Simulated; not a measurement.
**BaIrO3: a mean-field model with two kinds of site, by hand**

BaIrO3 holds two kinds of magnetic site. Work out the mean-field ordering temperature by hand from the computed couplings, and check the program's value.

Method: PBEsol with U = 2 eV on Ir d; plane-wave spin-polarised DFT, collinear, default PAW files, exchange couplings from one run's states.

In doubt: couplings from runs with rigid moments are approximate, which bears on exchange couplings and what follows from them.

### Step 1. The structure

It takes space group C2/m (No. 12, monoclinic). Conventional cell: a = 10.126 Å, b = 5.792 Å, c = 14.974 Å, α = 90.00°, β = 103.39°, γ = 90.00°. Ba has 12 O at 2.74 to 3.17 Å nearest. Nearest to Ba lie 12 O at 2.67 to 3.30 Å. Nearest to Ba lie 11 O at 2.75 to 3.10 Å. Nearest to Ir lie 6 O at 2.02 to 2.07 Å. Ir has 6 O at 2.04 to 2.05 Å nearest. Nearest to Ir lie 6 O at 2.02 to 2.05 Å. Farther neighbours and most contacts between anions are not listed.

### Step 2. The couplings

input.yaml

```yaml
crystal:
  lattice:
    - [5.0628900616, -2.89622232, 0.0]
    - [5.0628900616, 2.89622232, 0.0]
    - [-3.4665001646, 0.0, 14.5675818068]
  atoms:
    - { symbol: Ba, position: [0.76975939, 0.76975939, 0.24907709] }
    - { symbol: Ba, position: [0.23024061, 0.23024061, 0.75092291] }
    - { symbol: Ba, position: [0.36606366, 0.36606366, 0.07416214] }
    - { symbol: Ba, position: [0.63393634, 0.63393634, 0.92583786] }
    - { symbol: Ba, position: [0.14721955, 0.14721955, 0.4234842] }
    - { symbol: Ba, position: [0.85278045, 0.85278045, 0.5765158] }
    - { symbol: Ir, position: [0.0766914, 0.0766914, 0.17448622], spin: 0.2 }
    - { symbol: Ir, position: [0.9233086, 0.9233086, 0.82551378], spin: -0.2 }
    - { symbol: Ir, position: [0.0, 0.0, 0.0] }
    - { symbol: Ir, position: [0.46179753, 0.46179753, 0.32570752], spin: 0.2 }
    - { symbol: Ir, position: [0.53820247, 0.53820247, 0.67429248], spin: -0.2 }
    - { symbol: Ir, position: [0.5, 0.5, 0.5] }
    - { symbol: O, position: [0.28325344, 0.28325344, 0.23066372] }
    - { symbol: O, position: [0.71674656, 0.71674656, 0.76933628] }
    - { symbol: O, position: [0.29386495, 0.79579779, 0.26120059] }
    - { symbol: O, position: [0.20420221, 0.70613505, 0.73879941] }
    - { symbol: O, position: [0.70613505, 0.20420221, 0.73879941] }
    - { symbol: O, position: [0.79579779, 0.29386495, 0.26120059] }
    - { symbol: O, position: [0.8845152, 0.8845152, 0.09551532] }
    - { symbol: O, position: [0.1154848, 0.1154848, 0.90448468] }
    - { symbol: O, position: [0.35361223, 0.87335655, 0.08392461] }
    - { symbol: O, position: [0.12664345, 0.64638777, 0.91607539] }
    - { symbol: O, position: [0.64638777, 0.12664345, 0.91607539] }
    - { symbol: O, position: [0.87335655, 0.35361223, 0.08392461] }
    - { symbol: O, position: [0.6297733, 0.16455275, 0.40679417] }
    - { symbol: O, position: [0.83544725, 0.3702267, 0.59320583] }
    - { symbol: O, position: [0.3702267, 0.83544725, 0.59320583] }
    - { symbol: O, position: [0.16455275, 0.6297733, 0.40679417] }
    - { symbol: O, position: [0.64178671, 0.64178671, 0.42298494] }
    - { symbol: O, position: [0.35821329, 0.35821329, 0.57701506] }
magnetization:
  spin_polarized: true
kpoints:
  mp_grid: { grid: [6, 6, 2] }
  band_path:
    path:
      - [0.0, 0.0, 0.0]
      - [0.5, 0.0, 0.0]
      - [0.5, 0.5, 0.0]
      - [0.0, 0.0, 0.0]
      - [0.0, 0.0, 0.5]
      - [0.5, 0.5, 0.5]
      - [0.0, 0.5, 0.0]
    npoints: 11
hamiltonian:
  xc: pbesol
  hubbard:
    sites: [{ species: Ir, l: d, u_eff: 2.0, starting_ns: occupation_matrices }]
    projectors: ortho-atomic
scf:
  occupations: { method: fermi_dirac, width: 0.05 }
  lower_state_search: "off"
output:
  write_bands: true
  eigenstates:
    nscf_kmesh: { grid: [8, 8, 4] }
    top_band: c270
    exchange_couplings: { magnetic: [{ site: 6 }, { site: 7 }, { site: 9 }, { site: 10 }] }
checkpoint:
  read: ground.run
```

Started as:

```sh
$ dft run input.yaml --threads 32 --pin off --max-ram 92160MiB --backend cuda --events-out ev --progress --plain --runs-dir out --max-vram 78GiB
```

Numbers of over 12 decimals in the logs are rounded to 6 here.

Log:

```text
[...]
k-point 25 ↓: bands = ["-81.2286", "-81.1727", "-81.1697", "-81.1391", "-81.0584", "-81.0196", "-38.7492", "-38.7191", "-38.2819", "-38.2322", "-38.0451", "-38.0088", "-37.9691", "-37.9666", "-37.9438", "-37.8778", "-37.8232", "-37.7910", "-37.7803", "-37.7541", "-37.7462", "-37.7310", "-37.7245", "-37.6862", "-14.4715", "-14.4610", "-14.4534", "-14.4003", "-14.3380", "-14.3339", "-7.2403", "-7.2017", "-6.7153", "- [...]
Occupation matrices written to <dir>
[key lines of the parts left out:]
SCF converged after 17 iterations
```

Elapsed: 5.7 min, on 1 × NVIDIA GB200 with 32 threads of Arm Neoverse V2, shared host; peak memory 19 GiB; 35 min of CPU time.

This run about the antiferromagnetic state, at constrained moments, gave the couplings below, with E = −Σ J_ij e_i·e_j over ordered pairs of unit vectors. The magnetic atoms fall into two kinds: Ir(A) (Ir7 and Ir8) and Ir(B) (Ir10 and Ir11). For one atom of each kind the table lists the shells whose term z × |J| reaches 10 % of the larger total from either end (a cut chosen so that the result stays within 4 % of the full sum); s is +1 for parallel and −1 for opposed moments in this state.

| from | to | distance (Å) | z | s | J (meV) | z s J (meV) |
| --- | --- | --- | --- | --- | --- | --- |
| Ir(A) | Ir(A) | 5.10 | 1 | -1 | -5.18 | 5.18 |
| Ir(A) | Ir(B) | 4.01 | 2 | +1 | 5.34 | 10.7 |
| Ir(A) | Ir(B) | 4.03 | 1 | +1 | 2.39 | 2.39 |
| Ir(A) | Ir(B) | 7.96 | 2 | -1 | 1.17 | -2.34 |
| Ir(A) | Ir(B) | 8.12 | 2 | -1 | 1.02 | -2.04 |
| Ir(B) | Ir(A) | 4.01 | 2 | +1 | 5.34 | 10.7 |
| Ir(B) | Ir(A) | 4.03 | 1 | +1 | 2.39 | 2.39 |
| Ir(B) | Ir(A) | 7.96 | 2 | -1 | 1.17 | -2.34 |
| Ir(B) | Ir(A) | 8.12 | 2 | -1 | 1.02 | -2.04 |
| Ir(B) | Ir(B) | 5.10 | 1 | -1 | -4.4 | 4.4 |

### Step 3. The molecular fields

Let m_A and m_B be the thermal means along each atom's own direction. Each pair counts twice, so an atom of kind a feels h_a = 2 Σ_b M_ab m_b, with M_ab the sum of z s J from a to the atoms of kind b. For classical unit spins m_a ≈ h_a/(3 k_BT) near the transition, so order sets in where k_BT = (2/3) λ, with λ the largest eigenvalue of M.

| M (meV) | to Ir(A) | to Ir(B) |
| --- | --- | --- |
| from Ir(A) | 5.18 | 8.690 |
| from Ir(B) | 8.690 | 4.4 |

λ = (M_AA + M_BB)/2 + √[((M_AA − M_BB)/2)² + M_AB M_BA] = 4.79 + √[(0.3900)² + 75.52] = 13.5 meV, so T = 2 × 13.49 / (3 × 0.08617) = 104 K. The program, with all shells, gives 108 K.

### Step 4. Summary of results

| Property | Result |
| --- | --- |
| largest eigenvalue of M | 13.5 meV |
| mean-field temperature by hand | 104 K |
| mean-field temperature of the program | 108 K |

The 2 × 2 matrix gives a mean-field temperature of 104 K, 3.5 % from the program's value. The eigenvector has m_B/m_A = 0.96: just below the transition both kinds order alike. With fluctuations the other estimates are 37.4 K by Tyablikov. The measured 182 K (weak ferromagnetic transition, coincident with resistivity anomaly; “Novel Charge Ordering in the Trimer Iridium Oxide BaIrO3” (2016, arxiv:1603.03525)) is not set against the computed temperatures: the state computed is of another kind than the measured one, or its couplings lead away from it.

To bear in mind: Couplings at another state differ pair by pair by 30 % of their summed size (both at rigid moments); this tests the other formula, not the couplings tabled. In sibling runs with other settings (the kind of rotation, the Hubbard U and the functional; 5 of 5 at rigid moments) the mean-field temperature, where this order stays the lowest by its couplings, runs from 38.0 to 75.5 K; it is not, or not firmly, in 1 (U = 0). This exercise is set only for crystals whose listed pairs give the program's mean-field value within 4 %, so that agreement is no test of the method. Temperatures are for classical spins of fixed length. Moments collapsed or turned in other starts, so a Heisenberg model is a rough guide here. The cell is a computed entry of a database, at its computed volume; whether it is the phase that this substance takes at low temperature was not checked, so the results belong to this structure alone. The program's own search for lower states was off in the run that this rests on.

[Logs and program files are shortened in this print: banners, set-up blocks, solver, clock and traceback lines can be left out without a mark of their own.]

[Logs are printed without paths, hosts, clocks, repeated set-up lines and the standing remarks that a program may print on its own settings, such as how far it seeks lower states.]

[Hosts, paths, dates, database ids (printed as entryN), source tags and the programs' standing remarks are cut or masked in the printed files.]

[Where a cell is said to come from a database of computed structures, the database is the Materials Project.]
